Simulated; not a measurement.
# Bands by layer and vacuum level of bilayer MgAl2S4, part 3 of 4

How far below the vacuum do the levels of bilayer MgAl2S4 lie, and where along the normal do they sit?

DFT, PBEsol, plane-wave PAW, default files, scalar-relativistic (the session's first sound run).

So far, gap on the k-mesh (eV): step 3 (relaxation) 1.91.

## 4. Bands by layer (continued)

Maxima picked by a test of local sharpness, so broad peaks and shoulders can be missing; peaks within 0.45 eV of a curve's cut are left out. Valence peaks, by row:

```
photon energy (eV)  binding energy (eV)  height (% of the maximum within 13 eV)  main shell  its share (%)
              21.2                6.237                                   42.51        S 3p          95.39
              21.2                3.437                                     100        S 3p           99.4
              21.2                2.287                                   87.01        S 3p          99.67
                60                12.99                                   89.21        S 3s          93.41
                60                6.237                                   50.05        S 3p          77.66
                60                3.387                                     100        S 3p          90.39
               250                12.99                                   70.17        S 3s          93.63
               250                11.64                                   34.37        S 3s          89.61
               250                6.237                                   47.82        S 3p          79.95
               250                3.437                                     100        S 3p          92.18
               250                2.687                                   82.36        S 3p          94.98
              1487                12.99                                     100        S 3s          96.55
              1487                11.64                                   96.31        S 3s           96.7
              1487                6.237                                   28.23        S 3p          48.08
              1487                3.487                                   44.99        S 3p           77.7
              1487                2.187                                   39.21        S 3p          87.82
              5950                12.99                                   87.83        S 3s          97.53
              5950                11.64                                     100        S 3s          97.93
              5950                6.237                                   14.67       Al 3s          49.31
              5950                3.537                                   15.29        S 3s          46.63
              5950                2.137                                   11.15        S 3p          61.03
```

The planar mean, electrostatic potential oscillates, so the rows of the table below give means over windows of 1 Å about each position, cut where the curve ends. Its maxima inside the range that stand out by 2 % of the span (Å: eV): 10.2: 2.61, 11.8: -2.77, 13.2: -2.71, 14.8: 2.53, 18.5: 4.51, 22.2: 2.53, 23.8: -2.71, 25.2: -2.77, 26.8: 2.61. Its minima: 8.4: -8.98, 11.4: -4.17, 12.6: -7.21, 13.6: -4.15, 16.7: -9.09, 20.3: -9.09, 23.4: -4.15, 24.4: -7.21, 25.6: -4.17, 28.6: -8.98.

From the valence-band maximum. Table of planar mean, electrostatic potential by z; means over each step:

```
z (Å)  planar mean, electrostatic potential (eV)
    0                                       5.30
    1                                       5.30
    2                                       5.30
    3                                       5.30
    4                                       5.30
    5                                       5.30
    6                                       5.20
    7                                       2.85
    8                                      -6.57
    9                                      -5.07
   10                                      0.904
   11                                      -2.75
   12                                      -4.29
   13                                      -4.53
   14                                      -3.10
   15                                       1.10
   16                                      -4.68
   17                                      -7.06
   18                                       2.25
   19                                       2.24
   20                                      -7.07
   21                                      -4.68
   22                                       1.10
   23                                      -3.10
   24                                      -4.54
   25                                      -4.29
   26                                      -2.74
   27                                      0.902
   28                                      -5.08
   29                                      -6.57
   30                                       2.85
   31                                       5.20
   32                                       5.30
   33                                       5.30
   34                                       5.30
   35                                       5.30
   36                                       5.30
```

The intensity has structure finer than the step of the table below, so its rows give means over 1 eV, whole bins alone (the curve runs from -16.0 to 1.39 eV). Peaks (eV: height): S K-beta -2.1: 99.9; S K-beta, E along x -3.4: 90.5; S K-beta, E along y -3.4: 90.5; S K-beta, E along z -2.0: 132; S L2,3 -13.0: 78.7, -11.6: 100.0.

Shapes are the site's partial DOS without matrix elements, which overweights lines from ligand s bands. The intensity by emission energy less the core level's binding energy, zero at the valence-band maximum; means over each step; 7 of 11 lines; values in % of the unpolarised maximum:

```
emission energy less the core level's binding energy (eV)  S K-beta  S K-beta, E along x  S K-beta, E along y  S K-beta, E along z  S L2,3  Al K-beta  Al K-beta, E along x
                                                      -15     0.521                0.474                0.474                0.614    4.03       6.41                  6.88
                                                      -14     0.936                0.758                0.758                 1.29    27.4       27.7                  32.5
                                                      -13      1.23                 1.03                 1.03                 1.63    65.1       57.4                  67.5
                                                      -12      1.34                 1.29                 1.29                 1.44    68.7       43.4                  17.9
                                                      -11      1.32                 1.30                 1.30                 1.36    31.3       20.0                  5.21
                                                      -10      1.50                 1.51                 1.51                 1.47    3.51       5.10                  2.82
                                                       -9      2.23                 2.30                 2.30                 2.08    1.46       3.24                  2.46
                                                       -8      4.23                 4.55                 4.55                 3.57   0.880       3.79                  3.38
                                                       -7      15.2                 17.9                 17.9                 9.74    1.27       12.8                  12.0
                                                       -6      33.2                 35.0                 35.0                 29.6    4.41       26.5                  24.5
                                                       -5      42.0                 38.5                 38.5                 48.9    3.95       44.9                  48.1
                                                       -4      83.1                 77.7                 77.7                 93.9    5.25       91.1                  92.3
                                                       -3      91.5                 84.6                 84.6                  105    4.38       69.9                  83.1
                                                       -2      96.8                 84.1                 84.1                  122    2.81       28.9                  26.8
                                                       -1      70.2                 83.3                 83.3                 44.1   0.929       12.3                  13.6
                                                        0      29.1                 38.7                 38.7                 9.82   0.229       5.45                  6.87
```

Sums over each group's atoms; left-over states aren't shared out by site. Site centres, by row:

```
       group  element  shell  occupied states  centre of occupied part (eV)  centre up to the window's top (eV)
     layer 1        S     3s             1.61                        -12.29                              -10.54
     layer 1        S     3p            4.688                         -3.72                              -2.947
     layer 2       Al     3s           0.7915                        -7.927                              -2.057
     layer 2       Al     3p            1.604                        -7.017                              -2.556
     layer 3        S     3s            1.709                        -11.08                              -10.35
     layer 3        S     3p            5.136                        -2.355                              -2.093
other layers       Mg     3s            1.085                        -6.916                              -4.738
other layers        S     3s            9.946                        -11.68                              -10.45
other layers        S     3p            29.45                        -3.035                              -2.548
other layers       Al     3s            2.372                        -7.954                               -2.14
other layers       Al     3p            4.851                        -7.061                              -2.589
```

Shapes are the site's partial DOS without matrix elements, which overweights lines from ligand s bands. Emission peaks, by row, the first 40 of 42 rows:

```
                line  energy (eV)  height (%)
            S K-beta       -6.087       34.44
            S K-beta       -3.487       94.28
            S K-beta       -2.087         100
 S K-beta, E along x       -6.237       39.09
 S K-beta, E along x       -3.437       90.64
 S K-beta, E along x       -2.187       83.88
 S K-beta, E along x       -1.387       88.23
 S K-beta, E along y       -6.237       39.09
 S K-beta, E along y       -3.437       90.64
 S K-beta, E along y       -2.187       83.88
 S K-beta, E along y       -1.387       88.23
 S K-beta, E along z       -5.637       37.55
 S K-beta, E along z       -3.637       102.2
 S K-beta, E along z       -2.037       132.5
              S L2,3       -12.99       78.92
              S L2,3       -11.64         100
              S L2,3       -5.737       5.126
              S L2,3       -3.537       6.503
           Al K-beta       -13.04       64.29
           Al K-beta       -11.74       46.07
           Al K-beta       -6.287       28.93
           Al K-beta       -3.637         100
Al K-beta, E along x       -13.09       80.04
Al K-beta, E along x       -6.287       26.83
Al K-beta, E along x       -3.487       111.1
Al K-beta, E along y       -13.09       80.04
Al K-beta, E along y       -6.287       26.83
Al K-beta, E along y       -3.487       111.1
Al K-beta, E along z       -11.69       117.6
Al K-beta, E along z       -6.287       33.13
Al K-beta, E along z       -3.937        96.5
Al K-beta, E along z       -2.137       38.29
             Al L2,3       -13.69       32.03
             Al L2,3       -11.59       21.97
             Al L2,3       -6.337         100
             Al L2,3       -4.837       23.68
             Al L2,3       -3.687       11.85
             Al L2,3       -2.237       6.489
             Mg L2,3       -12.34       61.19
             Mg L2,3       -5.687       34.77
```

The spectra weight each projected shell by its atomic cross section (Dirac–Hartree–Slater) and angular factor, for linear light with the analyser at 10° from the polarisation. Broadening, on top of any smearing of the DOS itself: a Gaussian of 0.2 eV and a Lorentzian of 0.2 eV plus 0.03 times the binding energy (full widths), Fermi edge at 300 K. Each atom is damped by exp[−depth/(λ cos θ)], θ = 75° from the normal, λ from the universal curve. Curves are cut 10 eV under the photon energy, above any shell that the free atom's threshold puts out of reach, or at the lower edge of the window: 10.6 eV at 21.2 eV, 16 eV at 60 eV, 16 eV at 250 eV, 16 eV at 1486.7 eV and 16 eV at 5950 eV. A star in tables and legends marks shells that hold the states left over by the projection (1.1 % of the filled ones), a stand-in for orbitals that the files don't project on. Dipole terms alone, which is rough above 3 keV; no background, satellites or final-state effects.

Share of each shell in the spectrum's area (%), by photon energy:

```
shell  21.2 eV  60 eV  250 eV  1486.7 eV  5950 eV
 S 3s      0.0   32.3    28.6       60.3     83.5
 S 3p     98.8   59.9    65.7       32.9      9.4
Al 3s      0.8    3.4     2.9        5.2      5.9
Al 3p      0.2    4.3     2.5        0.8      0.2
```

Cross sections used, in Mb an electron:

```
shell  21.2 eV  60 eV  250 eV  1486.7 eV  5950 eV
 S 3s        -   0.19   0.029     9.8e-4   3.4e-5
 S 3p      1.1   0.18   0.026     2.5e-4   2.5e-6
Al 3s     0.15   0.11   0.012     3.5e-4   1.0e-5
Al 3p    0.070  0.084  0.0061     4.0e-5   3.1e-7
```

Regions along c: top from 26.9 to 33.0 Å, middle from 16.4 to 20.6 Å.

States with weight above 0.08 nearest the zero at K of the zone, within the window kept, -6.8 to 4.9 eV (levels that the program groups as degenerate share a row):

```
E (eV)  weight, total  weight, top  weight, middle
 -3.63           1.00         0.10            0.02
 -3.62           1.00         0.10            0.03
 -3.19           2.00         0.31            0.36
 -2.42           2.00         0.38            0.49
 -2.02           1.00         0.06            0.04
 -1.99           2.00         0.11            0.08
 -1.98           1.00         0.06            0.04
 -1.68           2.00         0.20            0.27
  3.08           1.00         0.03            0.30
  3.41           2.00         0.66            0.08
```

States with weight above 0.08 nearest the zero at Γ of the zone, within the window kept, -6.8 to 4.9 eV (levels that the program groups as degenerate share a row):

```
E (eV)  weight, total  weight, top  weight, middle
 -2.32           2.00         0.96            0.04
 -2.32           2.00         0.99            0.00
 -2.32           2.00         0.03            1.55
 -1.86           1.00         0.16            0.09
 -1.39           1.00         0.08            0.25
 -0.45           2.00         0.03            0.01
 -0.45           2.00         0.03            0.01
  0.00           2.00         0.03            0.01
  0.00           2.00         0.03            0.01
  2.23           1.00         0.20            0.34
```

States with weight above 0.08 nearest the zero at M of the zone, within the window kept, -6.8 to 4.9 eV (levels that the program groups as degenerate share a row):

```
E (eV)  weight, total  weight, top  weight, middle
 -1.87           1.00         0.11            0.21
 -1.86           1.00         0.15            0.12
 -1.38           1.00         0.01            0.01
 -1.37           1.00         0.01            0.02
 -0.55           1.00         0.02            0.01
 -0.54           1.00         0.02            0.01
  1.91           1.00         0.09            0.35
  2.00           1.00         0.16            0.35
  2.04           1.00         0.28            0.25
  2.07           1.00         0.36            0.11
```

The largest force component on a free atom is 0.075 eV/Å. The relaxation held a dispersion term that this run leaves out, so the two needn't agree; the term doesn't enter the levels.

The run (SCF, states at listed k-points, fields at the nuclei and DOS, PBEsol, MgAl2S4, 14 atoms, k-mesh 12×12×1, cutoff 420 eV) took 20 s on 4 threads of Intel Xeon Platinum 8375C at 2.90GHz (Ice Lake), shared host.

(Continued in part 4 of 4.)

[Logs are printed without paths, hosts, clocks, repeated set-up lines and the standing remarks that a program may print on its own settings, such as how far it seeks lower states.]

[Hosts, paths, dates, database ids (printed as entryN), source tags and the programs' standing remarks are cut or masked in the printed files.]

[Maps of the electrostatic potential energy from the program leave out the sawtooth potential of an applied field or a dipole correction, so their vacuum need not be flat; work functions include it.]
